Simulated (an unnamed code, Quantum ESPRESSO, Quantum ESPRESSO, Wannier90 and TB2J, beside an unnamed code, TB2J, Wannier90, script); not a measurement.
# TB2J couplings of Fe3Ge against the force theorem without a model

How far can couplings from a Wannier model of Fe3Ge be trusted?

Calculated with Quantum ESPRESSO, Wannier90 and TB2J, beside the unnamed code; PBEsol, plane waves, collinear spins.

This account leaves out most program logs.

In doubt: couplings from runs with rigid moments are approximate, which bears on exchange couplings and what follows from them.

## 1. Set-up

Symmetry: Fm-3m, No. 225, cubic system. Conventional cell: a = 5.751 Å, b = 5.751 Å, c = 5.751 Å, α = 90.00°, β = 90.00°, γ = 90.00°. Nearest to Fe lie 8 Fe at 2.49 Å. Nearest to Fe lie 4 Ge at 2.49 Å and 4 Fe at 2.49 Å. Nearest to Ge lie 8 Fe at 2.49 Å. Farther neighbours are not listed.

Coordinates:

```cif
data_structure
_symmetry_space_group_name_H-M 'P 1'
_symmetry_Int_Tables_number 1
_cell_length_a 4.0667
_cell_length_b 4.0667
_cell_length_c 4.0667
_cell_angle_alpha 60.000
_cell_angle_beta 60.000
_cell_angle_gamma 60.000
_cell_volume 47.56
loop_
_atom_site_label
_atom_site_type_symbol
_atom_site_fract_x
_atom_site_fract_y
_atom_site_fract_z
_atom_site_occupancy
Fe1 Fe 0.50000 0.50000 0.50000 1
Fe2 Fe 0.25000 0.25000 0.25000 1
Fe3 Fe 0.75000 0.75000 0.75000 1
Ge4 Ge 0.00000 0.00000 0.00000 1
```

The cell is taken from the Materials Project. The cell comes from a database of computed structures and need not be a phase that has been made.

## 2. The magnetic state

Isotropic couplings come from the two spin channels of a collinear state, so this run has no spin–orbit coupling. It also sets the energy scale for the windows.

Starting order: parallel moments.

scf.in

```
&control
  calculation = 'scf', prefix = 'w', outdir = './tmp', pseudo_dir = './pseudo'
/
&system
  ibrav = 0, nat = 4, ntyp = 2
  ecutwfc = 68
  occupations = 'smearing', smearing = 'fd', degauss = 0.003675
  nbnd = 51
  nspin = 2
  starting_magnetization(1) = 0.262
/
&electrons
  conv_thr = 1e-09, mixing_beta = 0.4, mixing_mode = 'plain', electron_maxstep = 100
/
CELL_PARAMETERS angstrom
 0.00000000 2.87558543 2.87558543
 2.87558543 0.00000000 2.87558543
 2.87558543 2.87558543 0.00000000
ATOMIC_SPECIES
 Fe 1.0 Fe.upf
 Ge 1.0 Ge.upf
ATOMIC_POSITIONS crystal
 Fe 0.50000000 0.50000000 0.50000000
 Fe 0.25000000 0.25000000 0.25000000
 Fe 0.75000000 0.75000000 0.75000000
 Ge 0.00000000 0.00000000 0.00000000
K_POINTS automatic
 5 5 5 0 0 0
```

Run with:

```
$ OMP_NUM_THREADS=1 mpirun -n 2 pw.x -nk 2 -in scf.in > scf.out
```

Hardware: 2 MPI ranks of Arm Neoverse V2, shared host.

This step gave:

| Item | Value |
| --- | --- |
| Fermi energy | 18.52 eV |
| magnetization | 6.2 μB |
| absolute magnetization | 6.62 μB |

Spin moment in the sphere by atom:

| atom | spin moment in the sphere (μB) |
| --- | --- |
| Fe1 | 2.57 |
| Fe2 | 1.89 |
| Fe3 | 1.89 |
| Ge4 | -0.05 |

The run ends ferromagnetic, in the typed pattern.

## 3. States on the Wannier mesh

This interface needs every point of a uniform mesh, without symmetry, and many empty states for the outer window.

nscf.in

```
&control
  calculation = 'nscf', prefix = 'w', outdir = './tmp', pseudo_dir = './pseudo', verbosity = 'low'
/
&system
  ibrav = 0, nat = 4, ntyp = 2
  ecutwfc = 68
  occupations = 'smearing', smearing = 'fd', degauss = 0.003675
  nbnd = 81
  nspin = 2
  starting_magnetization(1) = 0.262
  nosym = .true., noinv = .true.
/
&electrons
  conv_thr = 1e-09, mixing_beta = 0.4, mixing_mode = 'plain', electron_maxstep = 100, diago_full_acc = .true.
/
CELL_PARAMETERS angstrom
 0.00000000 2.87558543 2.87558543
 2.87558543 0.00000000 2.87558543
 2.87558543 2.87558543 0.00000000
ATOMIC_SPECIES
 Fe 1.0 Fe.upf
 Ge 1.0 Ge.upf
ATOMIC_POSITIONS crystal
 Fe 0.50000000 0.50000000 0.50000000
 Fe 0.25000000 0.25000000 0.25000000
 Fe 0.75000000 0.75000000 0.75000000
 Ge 0.00000000 0.00000000 0.00000000
K_POINTS crystal
64
 0.0000000000 0.0000000000 0.0000000000 0.01562500
 0.0000000000 0.0000000000 0.2500000000 0.01562500
 0.0000000000 0.0000000000 0.5000000000 0.01562500
 ... (the rest of the uniform mesh)
```

Run with:

```
$ OMP_NUM_THREADS=1 mpirun -n 2 pw.x -nk 2 -in nscf.in > nscf.out
```

Hardware: 2 MPI ranks.

## 4. The interface to Wannier90, spin up

Overlaps and projections are written for Wannier90; the same call with spin_component = 'down' serves the other channel.

pw2wan.in

```
&inputpp
  outdir = './tmp', prefix = 'w', seedname = 'w_up'
  write_mmn = .true., write_amn = .true., spin_component = 'up'
/
```

Run with:

```
$ OMP_NUM_THREADS=1 mpirun -n 2 pw2wannier90.x -in pw2wan.in > pw2wannier90_up.out
```

## 5. Wannier90, spin up

The subspace is chosen for smoothness across the zone with the frozen states kept; with no localisation steps the functions are the projections of the trial orbitals on that subspace.

w_up.win

```
num_wann = 31
num_bands = 64
exclude_bands = 1-17
dis_win_max = 61.83
dis_froz_max = 20.52
dis_num_iter = 100
dis_conv_tol = 1e-7
dis_mix_ratio = 0.8
num_iter = 0
conv_tol = 1e-6
conv_window = 4
num_print_cycles = 50
guiding_centres = true
write_hr = true
write_xyz = true
begin projections
f=0.500000,0.500000,0.500000:s;p;d
f=0.250000,0.250000,0.250000:s;p;d
f=0.750000,0.750000,0.750000:s;p;d
f=0.000000,0.000000,0.000000:s;p
end projections
begin unit_cell_cart
ang
 0.00000000 2.87558543 2.87558543
 2.87558543 0.00000000 2.87558543
 2.87558543 2.87558543 0.00000000
end unit_cell_cart
begin atoms_frac
Fe 0.50000000 0.50000000 0.50000000
Fe 0.25000000 0.25000000 0.25000000
Fe 0.75000000 0.75000000 0.75000000
Ge 0.00000000 0.00000000 0.00000000
end atoms_frac
mp_grid = 4 4 4
begin kpoints
 0.0000000000 0.0000000000 0.0000000000
 0.0000000000 0.0000000000 0.2500000000
 0.0000000000 0.0000000000 0.5000000000
 ... (the rest of the uniform mesh)
end kpoints
```

Run with:

```
$ OMP_NUM_THREADS=1 mpirun -n 2 wannier90.x w_up > wannier90_up.out
```

Hardware: 2 MPI ranks.

Wannier90's subspace iteration was stopped at its cap, which is common practice; the check of the interpolation is the first test of the model.

Read from the output:

```
gauge-invariant spread : 18.70 Å²
diagonal spread        : 0.001274 Å²
off-diagonal spread    : 15.43 Å²
total spread           : 34.13 Å²
```

Interpolated by postw90 (geninterp) along a path through the zone, the model misses the run's bands near the Fermi energy by 14 meV r.m.s. (92 meV at most).

## 6. Wannier90, spin down

w_dn.win is the same file as w_up.win; the overlaps are those of the other spin channel.

Run with:

```
$ OMP_NUM_THREADS=1 mpirun -n 2 wannier90.x w_dn > wannier90_dn.out
```

Wannier90's subspace iteration was stopped at its cap, which is common practice; the check of the interpolation is the first test of the model.

This step gave:

```
gauge-invariant spread : 19.15 Å²
diagonal spread        : 0.001571 Å²
off-diagonal spread    : 16.02 Å²
total spread           : 35.18 Å²
```

Interpolated by postw90 (geninterp) along a path through the zone, the model misses the run's bands near the Fermi energy by 4.2 meV r.m.s. (20 meV at most).

## 7. Couplings by TB2J, mesh 7×7×7

TB2J builds Green's functions from the two spin models and rotates the on-site exchange splitting of each magnetic atom.

Run with:

```
$ OMP_NUM_THREADS=1 wann2J.py --posfile POSCAR --efermi 18.5176 --kmesh 7 7 7 --elements Fe --prefix_up w_up --prefix_down w_dn --emin -13.1 --nz 60 --rcut 8 --np 1 --output_path TB2J_results > tb2j.out
```

exchange.out, its first lines:

```text
==========================================================================================
Information:
Exchange parameters generated by TB2J 0.9.22
 Input from collinear Wannier90 data.
 Tight binding data from ./.
 Prefix of wannier function files:w_up and w_dn.
Warning: Please check if the noise level of Wannier function Hamiltonian to make sure it is much smaller than the exchange values.

Wannier90 WS interpolation: global ndegen Wigner-Seitz weights (scheme 1).

==========================================================================================
Cell (Angstrom):
0.00000000  2.87558543  2.87558543
2.87558543  0.00000000  2.87558543
2.87558543  2.87558543  0.00000000

==========================================================================================
Atoms:
(Note: charge and magmoms only count the wannier functions.)
Atom number        x             y             z       w_charge  w_magmom
Fe1             2.87558543    2.87558543    2.87558543    8.0142    2.5595
Fe2             1.43779271    1.43779271    1.43779271    8.5150    1.9074
Fe3             4.31337814    4.31337814    4.31337814    8.6899    1.8236
Ge1             0.00000000    0.00000000    0.00000000    2.9422   -0.0581
Total                                                    28.1613    6.2324

==========================================================================================
Orbitals used in decomposition:
The name of the orbitals for the decomposition:
Fe1 : ['orb_1', 'orb_2', 'orb_3', 'orb_4', 'orb_5', 'orb_6', 'orb_7', 'orb_8', 'orb_9']
Fe2 : ['orb_1', 'orb_2', 'orb_3', 'orb_4', 'orb_5', 'orb_6', 'orb_7', 'orb_8', 'orb_9']
Fe3 : ['orb_1', 'orb_2', 'orb_3', 'orb_4', 'orb_5', 'orb_6', 'orb_7', 'orb_8', 'orb_9']

==========================================================================================
Exchange:
    i      j          R        J_iso(meV)          vector          distance(A)
----------------------------------------------------------------------------------------
   Fe1   Fe3   ( -1,   0,   0) 15.1551   ( 1.438, -1.438, -1.438)  2.490
J_iso: 15.1551
Combined J tensor (meV) [J = Jiso*I + DMI_antisymmetric + Jani_symmetric]:
[[15.155  0.     0.   ]
 [ 0.    15.155  0.   ]
 [ 0.     0.    15.155]]
----------------------------------------------------------------------------------------
   Fe2   Fe1   ( -1,   0,   0) 18.1475   ( 1.438, -1.438, -1.438)  2.490
J_iso: 18.1475
Combined J tensor (meV) [J = Jiso*I + DMI_antisymmetric + Jani_symmetric]:
[[18.148  0.     0.   ]
 [ 0.    18.148  0.   ]
 [ 0.     0.    18.148]]
----------------------------------------------------------------------------------------
   Fe1   Fe3   (  0,  -1,   0) 15.1551   (-1.438,  1.438, -1.438)  2.490
J_iso: 15.1551
Combined J tensor (meV) [J = Jiso*I + DMI_antisymmetric + Jani_symmetric]:
[[15.155  0.     0.   ]
 [ 0.    15.155  0.   ]
 [ 0.     0.    15.155]]
----------------------------------------------------------------------------------------
   Fe2   Fe1   (  0,  -1,   0) 18.1475   (-1.438,  1.438, -1.438)  2.490
J_iso: 18.1475
```

## 8. The force theorem without a model

The same theorem can be summed over the plane-wave states with the whole exchange field, which needs no model and serves as the reference.

input.yaml

```yaml
crystal:
  lattice:
    - [0.0, 2.8755854299, 2.8755854299]
    - [2.8755854299, 0.0, 2.8755854299]
    - [2.8755854299, 2.8755854299, 0.0]
  atoms:
    - { symbol: Fe, position: [0.5, 0.5, 0.5], spin: 2.8 }
    - { symbol: Fe, position: [0.25, 0.25, 0.25], spin: 2.8 }
    - { symbol: Fe, position: [0.75, 0.75, 0.75], spin: 2.8 }
    - { symbol: Ge, position: [0.0, 0.0, 0.0] }
magnetization:
  spin_polarized: true
kpoints:
  mp_grid: { grid: [5, 5, 5] }
scf:
  occupations: { method: fermi_dirac, width: 0.1 }
  max_iter: 120
hamiltonian:
  xc: pbesol
output:
  eigenstates:
    nscf_kmesh: { grid: [8, 8, 8] }
    top_band: c93
    exchange_couplings: { magnetic: [{ species: Fe }], moments: rigid }
```

Run with:

```
$ dft run input.yaml --threads 2 --pin off --max-ram 5120MiB --backend cpu --events-out ev --progress --plain --runs-dir out
```

Wall time 18 s (2 threads); peak memory 0.47 GiB; 36 s of CPU time.

Both sets by shell (meV; means, or a range where the pairs of a shell differ clearly):

```
 pair  distance (Å)  pairs             TB2J   without a model
Fe-Fe         2.490     16     15.2 to 20.1              20.7
Fe-Fe         2.876     12     4.06 to 11.8              5.35
Fe-Fe         4.067     36   -2.53 to 0.670    -3.00 to 0.664
Fe-Fe         4.769     48  0.0699 to 0.569             0.698
Fe-Fe         4.981     16   -3.71 to 0.623     -2.25 to 1.00
Fe-Fe         5.751     18  0.0284 to 0.128  -0.284 to -0.177
Fe-Fe         6.267     48   0.046 to 0.466             0.277
Fe-Fe         6.430     48  -0.340 to 0.131            -0.161
```

## 9. What came out

| Item | Value |
| --- | --- |
| J of Fe-Fe at 2.490 Å, TB2J (E = −Σ J e·e, ordered pairs) | 15.2 to 20.1 meV |
| J of Fe-Fe at 2.490 Å, without a model | 20.7 meV |
| r.m.s. difference over the listed pairs | 28 % of the reference |

What this shows: For the strongest shell of the reference, Fe-Fe at 2.490 Å, TB2J gives 15.2 to 20.1 meV and the sum without a model 20.7 meV; over all listed pairs the two differ by 28 % of the reference (r.m.s.). Bonds that the symmetry of this state makes equal differ in TB2J by up to 39 % of its largest coupling, so the Wannier model or TB2J's handling of it breaks the symmetry, and the couplings can't be used. TB2J takes the on-site part of the exchange splitting and leaves out spin-dependent hoppings, so its couplings hang on the Wannier functions; known faults of TB2J with misplaced Wannier centres can add to a miss. The reference is free of that choice, but its convergence in the mesh wasn't tested. Potentials (norm-conserving and PAW), meshes and smearings (0.05 and 0.1 eV) differ too, and the largest site moments are 2.57 and 2.55 μB. Both rotate rigid moments at a frozen potential, which can miss size and sign. The typed state was kept; it was not shown to be the lowest, and a real sample may order otherwise.

[Logs and program files are shortened in this print: banners, set-up blocks, solver, clock and traceback lines can be left out without a mark of their own.]

[Logs are printed without paths, hosts, clocks, repeated set-up lines and the standing remarks that a program may print on its own settings, such as how far it seeks lower states.]

[Hosts, paths, dates, database ids (printed as entryN), source tags and the programs' standing remarks are cut or masked in the printed files.]

[Where a cell is said to come from a database of computed structures, the database is the Materials Project.]

[Lattice constants of own cells that a recipe calls measured were typed without a cited source.]

[This study's Quantum ESPRESSO runs used version 7.5.]
